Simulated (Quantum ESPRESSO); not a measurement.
**O K-edge XANES of ThGeO4 (I4_1/amd)**

What does one-electron theory with a core hole give for the O K edge of ThGeO4 (I4_1/amd)?

Program: Quantum ESPRESSO 7.5. Level of theory: X-ray absorption near-edge structure, plane-wave PAW PBEsol, one-electron final states by a Lanczos continued fraction, without spin-orbit coupling. Results are calculated unless marked as measured.

### Step 1. Starting point

Symmetry: I4_1/amd, No. 141, tetragonal system. The conventional cell has a = 7.230 Å, b = 7.230 Å, c = 6.539 Å, α = 90.00°, β = 90.00°, γ = 90.00°. Nearest to Th lie 8 O at 2.36 to 2.47 Å. Nearest to Ge lie 4 O at 1.75 Å. Nearest to O lie 1 Ge at 1.75 Å and 2 Th at 2.36 to 2.47 Å. Farther neighbours and most contacts between anions are not listed.

### Step 2. Ground state of the crystal

The ground state comes first: it tells whether the system has a gap, which decides how the excited electron is treated.

The PAW data sets are made with ld1.x, with reconstruction data.

The input, scf.in:

```
&control
   calculation='scf', prefix='x', pseudo_dir='../pp', outdir='tmp', tprnfor=.true.
/
&system
   ibrav=0, nat=12, ntyp=4, nbnd=49
   ecutwfc=88, ecutrho=490
   occupations='smearing', smearing='mv', degauss=0.015
/
&electrons
   conv_thr=1.2e-07, electron_maxstep=120
   mixing_beta=0.5
/
ATOMIC_SPECIES
Th 1.0 Th.pbesol-spfn-kjpaw.UPF
Ge 1.0 Ge.pbesol-n-kjpaw.UPF
O3 1.0 O.pbesol-n-kjpaw.UPF
O 1.0 O.pbesol-n-kjpaw.UPF
CELL_PARAMETERS angstrom
  -3.61500000 3.61500000 3.26950000
  3.61500000 -3.61500000 3.26950000
  3.61500000 3.61500000 -3.26950000
ATOMIC_POSITIONS crystal
Th   0.75000000 0.25000000 0.50000000
Th   0.00000000 0.00000000 0.00000000
Ge   0.25000000 0.75000000 0.50000000
Ge   0.50000000 0.50000000 0.00000000
O3   0.67860000 0.85890000 0.18030000
O    0.60890000 0.92860000 0.68030000
O    0.67860000 0.49830000 0.81970000
O    0.24830000 0.92860000 0.31970000
O    0.07140000 0.75170000 0.68030000
O    0.14110000 0.32140000 0.81970000
O    0.07140000 0.39110000 0.31970000
O    0.50170000 0.32140000 0.18030000
K_POINTS automatic
6 6 6 0 0 0
```

Launch:

```
> OMP_NUM_THREADS=1 mpirun --oversubscribe --bind-to none -np 4 pw.x -nk 4 -in scf.in > scf.out
```

The log of the run:

```text
     [... banner and references ...]
using ibrav=0 with symmetry is DISCOURAGED, use correct ibrav instead

     G-vector sticks info
     --------------------

     Using Slab Decomposition

     bravais-lattice index     =            0
     lattice parameter (alat)  =      11.4677  a.u.
     unit-cell volume          =    1153.3325 (a.u.)^3
     number of atoms/cell      =           12
     number of atomic types    =            4
     number of electrons       =        80.00
     number of Kohn-Sham states=           49
     kinetic-energy cutoff     =      88.0000  Ry
     charge density cutoff     =     490.0000  Ry
     scf convergence threshold =      1.2E-07
     mixing beta               =       0.5000
     number of iterations used =            8  plain     mixing
     Exchange-correlation= SLA  PW   PSX  PSC
                           (   1   4  10   8   0   0   0)

     celldm(1)=  11.467708  celldm(2)=   0.000000  celldm(3)=   0.000000
     celldm(4)=   0.000000  celldm(5)=   0.000000  celldm(6)=   0.000000

     crystal axes: (cart. coord. in units of alat)
               a(1) = (  -0.595704   0.595704   0.538770 )
               a(2) = (   0.595704  -0.595704   0.538770 )
               a(3) = (   0.595704   0.595704  -0.538770 )

     reciprocal axes: (cart. coord. in units 2 pi/alat)
               b(1) = (  0.000000  0.839343  0.928039 )
               b(2) = (  0.839343  0.000000  0.928039 )
               b(3) = (  0.839343  0.839343  0.000000 )

     PseudoPot. #1 for Th:     Pseudo is Projector augmented-wave + core cor, Zval = 12.0

     PseudoPot. #2 for Ge:     Pseudo is Projector augmented-wave + core cor, Zval =  4.0

     ../pp/O.pbesol-n-kjpaw.UPF
     Pseudo is Projector augmented-wave + core cor, Zval =  6.0
     Shape of augmentation charge: PSQ
     Using radial grid of 1095 points,  4 beta functions with:
                l(1) =   0
                l(2) =   0
                l(3) =   1
                l(4) =   1
     Q(r) pseudized with 0 coefficients

     ../pp/O.pbesol-n-kjpaw.UPF
     Pseudo is Projector augmented-wave + core cor, Zval =  6.0
     Shape of augmentation charge: PSQ
     Using radial grid of 1095 points,  4 beta functions with:
                l(1) =   0
                l(2) =   0
                l(3) =   1
                l(4) =   1
     Q(r) pseudized with 0 coefficients

     atomic species   valence    mass     pseudopotential
     Th               12.00     1.00000     Th( 1.00)
     Ge                4.00     1.00000     Ge( 1.00)
     O3                6.00     1.00000     O ( 1.00)
     O                 6.00     1.00000     O ( 1.00)

      2 Sym. Ops. (no inversion) found

   Cartesian axes

     site n.     atom                  positions (alat units)
         1        Th     tau(   1) = (   0.0000000   0.5957041   0.2693851  )
         2        Th     tau(   2) = (   0.0000000   0.0000000   0.0000000  )
         3        Ge     tau(   3) = (   0.5957041   0.0000000   0.2693851  )
         4        Ge     tau(   4) = (   0.0000000   0.0000000   0.5387702  )
         5        O3     tau(   5) = (   0.2148109  -0.0000000   0.7312190  )
         6        O      tau(   6) = (   0.5957041   0.2148109   0.4618338  )
         7        O      tau(   7) = (   0.3808932   0.5957041   0.1924487  )
         8        O      tau(   8) = (   0.5957041  -0.2148109   0.4618338  )
         9        O      tau(   9) = (   0.8105149  -0.0000000   0.0769364  )
        10        O      tau(  10) = (   0.5957041   0.3808932  -0.1924487  )
        11        O      tau(  11) = (   0.3808932   0.0000000   0.0769364  )
        12        O      tau(  12) = (  -0.0000000   0.2148109   0.3463215  )

     number of k points=    68  Marzari-Vanderbilt smearing, width (Ry)=  0.0150
                       cart. coord. in units 2pi/alat
        k(    1) = (   0.0000000   0.0000000   0.0000000), wk =   0.0092593
[...]
Davidson diagonalization with overlap
     ethr =  1.00E-02,  avg # of iterations =  2.0

     total energy              =   -2557.05688944 Ry
     estimated scf accuracy    <       4.21027577 Ry

     iteration #  2     ecut=    88.00 Ry     beta= 0.50
     Davidson diagonalization with overlap
     ethr =  5.26E-03,  avg # of iterations =  2.5

     total energy              =   -2558.32742231 Ry
     estimated scf accuracy    <       0.15248778 Ry

     iteration #  3     ecut=    88.00 Ry     beta= 0.50
     Davidson diagonalization with overlap
     c_bands:  2 eigenvalues not converged
     c_bands:  3 eigenvalues not converged
     c_bands:  3 eigenvalues not converged
     c_bands:  4 eigenvalues not converged
     c_bands:  2 eigenvalues not converged
[...]
ethr =  1.91E-04,  avg # of iterations = 17.5

     total energy              =   -2558.55634347 Ry
     estimated scf accuracy    <       0.66381963 Ry

     iteration #  4     ecut=    88.00 Ry     beta= 0.50
     Davidson diagonalization with overlap
     ethr =  1.91E-04,  avg # of iterations =  6.2

     total energy              =   -2558.71577715 Ry
     estimated scf accuracy    <       0.01988416 Ry

     iteration #  5     ecut=    88.00 Ry     beta= 0.50
     Davidson diagonalization with overlap
[...]
ethr =  2.49E-05,  avg # of iterations = 19.1

     total energy              =   -2558.72366140 Ry
     estimated scf accuracy    <       0.00254805 Ry

[...]
c_bands:  1 eigenvalues not converged
[...]
c_bands:  2 eigenvalues not converged
     c_bands:  1 eigenvalues not converged
[...]
total energy              =   -2558.72503529 Ry
[...]
iteration # 14     ecut=    88.00 Ry     beta= 0.50
     Davidson diagonalization with overlap
     ethr =  9.39E-10,  avg # of iterations =  3.0

     total energy              =   -2558.72503516 Ry
     estimated scf accuracy    <       0.00000027 Ry

     iteration # 15     ecut=    88.00 Ry     beta= 0.50
     Davidson diagonalization with overlap
     ethr =  3.40E-10,  avg # of iterations =  8.4

     total energy              =   -2558.72503540 Ry
     estimated scf accuracy    <       0.00000028 Ry

     iteration # 16     ecut=    88.00 Ry     beta= 0.50
     Davidson diagonalization with overlap
     ethr =  3.40E-10,  avg # of iterations =  2.0

     End of self-consistent calculation

          k = 0.0000 0.0000 0.0000 ( 16107 PWs)   bands (ev):

   -29.6419 -29.5739 -11.0146 -10.8616 -10.7562 -10.7561 -10.6834 -10.3589
    -9.6403  -9.6403  -7.1713  -7.1207  -7.1207  -6.0026  -6.0026  -5.9787
    -0.2609   0.5972   2.0398   2.7408   2.8638   2.8638   3.9455   3.9942
     4.1625   4.1625   4.4792   5.5005   5.5005   5.7007   5.7007   5.8451
     6.1195   6.1195   6.3151   6.4153   6.5456   6.8115   6.8680   6.8680
    11.0492  12.3607  12.3851  12.6379  12.7121  12.7125  12.7839  12.7843
    13.1661

     [... bands of 67 further k-points ...]

     the Fermi energy is     9.3458 ev

!    total energy              =   -2558.72503534 Ry
     total all-electron energy =   -115356.686660 Ry
     estimated scf accuracy    <       0.00000009 Ry
     smearing contrib. (-TS)   =      -0.00000000 Ry
     internal energy E=F+TS    =   -2558.72503534 Ry

     The total energy is F=E-TS. E is the sum of the following terms:
     one-electron contribution =     -96.09684961 Ry
     hartree contribution      =     102.17681446 Ry
     xc contribution           =    -263.45795914 Ry
     ewald contribution        =    -330.01625271 Ry
     one-center paw contrib.   =   -1971.33078835 Ry

     convergence has been achieved in  16 iterations

     Forces acting on atoms (cartesian axes, Ry/au):

     atom    1 type  1   force =    -0.00000326   -0.00000000   -0.00000199
     atom    2 type  1   force =     0.00000640   -0.00000000   -0.00000355
     atom    3 type  2   force =    -0.00000246    0.00000000    0.00000014
     atom    4 type  2   force =    -0.00000027    0.00000000    0.00000227
     atom    5 type  3   force =     0.05603809    0.00000000    0.04324133
[...]
atom   10 type  4   force =     0.00000078   -0.05603773   -0.04323792
     atom   11 type  4   force =    -0.05603925   -0.00000000   -0.04324270
     atom   12 type  4   force =     0.00000078    0.05603773   -0.04323792

     Total force =     0.200196     Total SCF correction =     0.000383

     XML data file, charge density, pseudopotentials, collected wavefunctions

=------------------------------------------------------------------------------=
   JOB DONE.
=------------------------------------------------------------------------------=
```

Run time: 18 min. Hardware: 4 MPI ranks of Arm Neoverse V1, shared host; peak memory 0.93 GiB; 71 min of CPU time.

Absorbing atoms carry a label of their own (element plus a letter or digit), as the spectrum program needs them as separate species.

The mesh shows a gap of 4.04 eV, so the hole is first treated in a charged cell, without the excited electron.

### Step 3. Spectrum without a core hole, O atom 5

Without a hole the spectrum is the empty density of states of the right symmetry on the absorber, weighted by matrix elements. It needs only the small cell and serves as the baseline.

The absorber has 1 Ge at 1.75 Å (terminal, site symmetry m).

The input, xspectra.in:

```
&input_xspectra
   calculation='xanes_dipole', edge='K'
   prefix='x', outdir='tmp', xiabs=3, xe0=9.0277
   xonly_plot=.false., x_save_file='xanes.sav'
   xniter=3000, xcheck_conv=20, xerror=0.005
   xcoordcrys=.false., xepsilon(1)=1, xepsilon(2)=0, xepsilon(3)=0
/
&plot
   xnepoint=413, xemin=-10, xemax=45, terminator=.true., cut_occ_states=.true.
   xgamma=0.4
/
&pseudos
   filecore='../O.wfc'
/
&cut_occ
   cut_desmooth=0.1, cut_stepl=0.05, cut_stepu=0.05, cut_ierror=1e-5
/
4 4 4 0 0 0
```

Launch:

```
> OMP_NUM_THREADS=1 mpirun --oversubscribe --bind-to none -np 4 xspectra.x -nk 4 -in xspectra.in > xspectra.out
```

The log of the run:

```text
     [... banner and references ...]
Reading input_file

     calculation: xanes_dipole

     xepsilon  [cartesian coordinates]:   1.000000   0.000000   0.000000

     xonly_plot: FALSE
        => complete calculation: Lanczos + spectrum plot

     filecore (core-wavefunction file): ../O.wfc

     main plot parameters:
        cut_occ_states: TRUE
        gamma_mode:  constant
        -> using xgamma [eV]:  0.40
        xemin [eV]: -10.00
        xemax [eV]:  45.00
        xnepoint:  413
        xe0 [eV]:   9.027700 (energy zero read in input file)

[...]
Results of STEP 1 successfully written in x_save_file
     x_save_file name:
     ->  xanes.sav
     x_save_file version:  2

     ... End STEP 1 ...

     ... Begin STEP 2 ...

     The spectrum is calculated using the following parameters:
        xe0 [eV]:    9.0277
        the occupied states are elimintate from the spectrum
        xemin [eV]: -10.00
        xemax [eV]:  45.00
        xnepoint:  413
        constant broadening parameter [eV]:    0.400
        Core level energy [eV]:  -543.1
         (from electron binding energy of neutral atoms in X-ray data booklet)

     Cross-section successfully written in xanes.dat

     ... End STEP 2 ...

                                END JOB XSpectra
```

It took 9.1 min on 4 MPI ranks; peak memory 0.62 GiB.

The O K spectrum, O atom 5, no core hole (energy from the lowest empty level; intensity scaled to a mean of 1 over the first 20 eV; the points at xe0, where the cut of filled states can leave a spike, are interpolated; polarised curves are means over the symmetry-equivalent atoms):

```csv
E (eV),isotropic,ε ⊥ c,ε ∥ c
-2.0,0.05,0.05,0.06
-1.5,0.06,0.06,0.07
-1.0,0.08,0.07,0.10
-0.5,0.11,0.10,0.14
0.0,0.17,0.15,0.22
0.5,0.32,0.26,0.45
1.0,0.56,0.46,0.75
1.5,0.97,0.88,1.15
2.0,1.39,1.35,1.48
2.5,1.49,1.40,1.66
3.0,1.44,1.52,1.29
3.5,1.40,1.61,0.98
4.0,1.26,1.40,0.97
4.5,1.24,1.18,1.35
5.0,1.48,1.19,2.07
5.5,1.99,1.45,3.05
6.0,2.12,1.66,3.04
6.5,1.97,1.61,2.70
7.0,1.64,1.35,2.20
7.5,1.50,1.39,1.70
8.0,1.57,1.59,1.53
8.5,1.29,1.40,1.07
9.0,1.13,1.31,0.75
9.5,0.97,1.12,0.65
10.0,0.96,1.12,0.64
10.5,0.94,1.09,0.66
11.0,0.81,0.93,0.59
11.5,0.66,0.72,0.55
12.0,0.62,0.65,0.57
12.5,0.88,0.87,0.88
13.0,0.97,0.93,1.06
13.5,0.83,0.80,0.89
14.0,0.71,0.70,0.74
14.5,0.62,0.61,0.65
15.0,0.59,0.61,0.55
15.5,0.52,0.55,0.44
16.0,0.47,0.49,0.42
16.5,0.49,0.51,0.46
17.0,0.49,0.49,0.48
17.5,0.51,0.54,0.45
18.0,0.56,0.59,0.49
18.5,0.61,0.64,0.54
19.0,0.74,0.81,0.60
19.5,0.76,0.84,0.59
20.0,0.65,0.70,0.56
20.5,0.61,0.63,0.58
21.0,0.58,0.59,0.57
21.5,0.60,0.60,0.60
22.0,0.60,0.60,0.61
22.5,0.64,0.62,0.69
23.0,0.71,0.67,0.80
23.5,0.71,0.65,0.85
24.0,0.78,0.70,0.93
24.5,0.84,0.79,0.95
25.0,0.81,0.76,0.91
25.5,0.71,0.69,0.74
26.0,0.63,0.62,0.64
26.5,0.65,0.66,0.62
27.0,0.73,0.77,0.66
27.5,0.66,0.68,0.63
28.0,0.60,0.61,0.58
28.5,0.58,0.59,0.55
29.0,0.59,0.60,0.57
29.5,0.65,0.66,0.63
30.0,0.75,0.75,0.74
30.5,0.77,0.74,0.83
31.0,0.72,0.69,0.80
31.5,0.74,0.68,0.87
32.0,0.79,0.67,1.01
```

Main maxima below 24 eV (height): 2.7 eV (1.52), 5.7 eV (2.15), 8.0 eV (1.57), 12.9 eV (0.98) and 19.3 eV (0.78). A K edge sees empty p states on the absorber.

### Step 4. Another broadening

The final state's lifetime shortens with energy, so measured features broaden above the edge; the saved Lanczos coefficients are redrawn with a width that grows.

The input, xspectra_plot.in:

```
&input_xspectra
   calculation='xanes_dipole', edge='K'
   prefix='x', outdir='tmp', xiabs=3, xe0=9.0277
   xonly_plot=.true., x_save_file='xanes.sav'
   xniter=3000, xcheck_conv=20, xerror=0.005
   xcoordcrys=.false., xepsilon(1)=1, xepsilon(2)=0, xepsilon(3)=0
/
&plot
   xnepoint=413, xemin=-10, xemax=45, terminator=.true., cut_occ_states=.true.
   gamma_mode='variable', gamma_energy(1)=4, gamma_energy(2)=25, gamma_value(1)=0.3, gamma_value(2)=2.5
/
&pseudos
   filecore='../O.wfc'
/
&cut_occ
   cut_desmooth=0.1, cut_stepl=0.05, cut_stepu=0.05, cut_ierror=1e-5
/
4 4 4 0 0 0
```

Launch:

```
> OMP_NUM_THREADS=1 xspectra.x -in xspectra_plot.in > xspectra_plot.out
```

The log of the run:

```text
     [... banner and references ...]
Reading input_file
     -------------------------------------------------------------------------

     calculation: xanes_dipole

     xonly_plot: TRUE
        => only the spectrum plot

     main plot parameters:
        cut_occ_states: TRUE
        gamma_mode:  variable
        -> first, constant up to point ( 4.00, 0.30) [eV]
        -> then, linear up to point (25.00, 2.50) [eV]
        -> finally, constant up to xemax
        xemin [eV]: -10.00
        xemax [eV]:  45.00
        xnepoint:  413
[...]
xemin [eV]: -10.00
        xemax [eV]:  45.00
        xnepoint:  413
        energy-dependent broadening parameter:
         -> first, constant up to point ( 4.00, 0.30) [eV]
         -> then, linear up to point (25.00, 2.50) [eV]
         -> finally, constant up to xemax
        Core level energy [eV]:  -543.1
         (from electron binding energy of neutral atoms in X-ray data booklet)

     Cross-section successfully written in xanes.dat

     -------------------------------------------------------------------------
                                END JOB XSpectra
     -------------------------------------------------------------------------
[key lines of the parts left out:]
Fermi level [eV]:   7.0063
```

The job ended after 4.1 s (1 MPI rank; peak memory 0.05 GiB).

With a Lorentzian half width 0.3 eV up to 4 eV, rising linearly to 2.5 eV at 25 eV (counted from xe0, 2.0 eV below the zero used here), the maxima are 2.7 eV (1.55) and 5.9 eV (1.89).

### Step 5. Cell without a hole, the energy reference

The photon energy needs a difference of total energies, so the cell and mesh of the coming hole run are first run without a hole.

scf.in, as its differences from that of step 2:

```diff
@@ -4,5 +4,5 @@
 &system
-   ibrav=0, nat=12, ntyp=4, nbnd=49
+   ibrav=0, nat=12, ntyp=3, nbnd=44
    ecutwfc=88, ecutrho=490
-   occupations='smearing', smearing='mv', degauss=0.015
+   occupations='fixed'
 /
@@ -15,3 +15,2 @@
 Ge 1.0 Ge.pbesol-n-kjpaw.UPF
-O3 1.0 O.pbesol-n-kjpaw.UPF
 O 1.0 O.pbesol-n-kjpaw.UPF
@@ -26,3 +25,3 @@
 Ge   0.50000000 0.50000000 0.00000000
-O3   0.67860000 0.85890000 0.18030000
+O    0.67860000 0.85890000 0.18030000
 O    0.60890000 0.92860000 0.68030000
@@ -35,2 +34,2 @@
 K_POINTS automatic
-6 6 6 0 0 0
+4 4 4 0 0 0
```

Launch:

```
> OMP_NUM_THREADS=1 mpirun --oversubscribe --bind-to none -np 4 pw.x -nk 4 -in scf.in > scf.out
```

The log of the run:

```text
     [... banner and references ...]
[banner, memory and clock lines left out]
using ibrav=0 with symmetry is DISCOURAGED, use correct ibrav instead

     G-vector sticks info

     bravais-lattice index     =            0
     lattice parameter (alat)  =      11.4677  a.u.
     unit-cell volume          =    1153.3325 (a.u.)^3
     number of atoms/cell      =           12
     number of atomic types    =            3
     number of electrons       =        80.00
[...]
Forces acting on atoms (cartesian axes, Ry/au):

     atom    1 type  1   force =     0.00000000    0.00000000    0.00000000
     atom    2 type  1   force =    -0.00000000   -0.00000000   -0.00000000
     atom    3 type  2   force =    -0.00000000   -0.00000000   -0.00000000
[...]
atom   11 type  3   force =    -0.05608796   -0.00000000   -0.04329484
     atom   12 type  3   force =    -0.00000000    0.05608796   -0.04329484

     Total force =     0.200406     Total SCF correction =     0.000355

     XML data file, charge density, pseudopotentials, collected wavefunctions
[key lines of the parts left out:]
!    total energy              =   -2558.72503164 Ry
convergence has been achieved in  35 iterations
```

The job ended after 8.9 min (4 MPI ranks; peak memory 0.76 GiB; 35 min of CPU time).

Reference energy: -1569507.678 eV with the cores included.

[end of part 1 of 4]

[Banner, clock and machine lines of the logs are left out without a mark of their own.]

[Logs are printed without paths, hosts, clocks, repeated set-up lines and the standing remarks that a program may print on its own settings, such as how far it seeks lower states.]

[Hosts, paths, dates, database ids (printed as entryN), source tags and the programs' standing remarks are cut or masked in the printed files.]

[Lists of maxima count a maximum above −3 eV only where it reaches 4 % of the highest in the window and stands out from its surroundings by 2 % of it (1.5 % where it reaches 55 %); shoulders and weaker maxima are passed over, and of the rest the first, up to two pre-edge ones and the few strongest are named.]
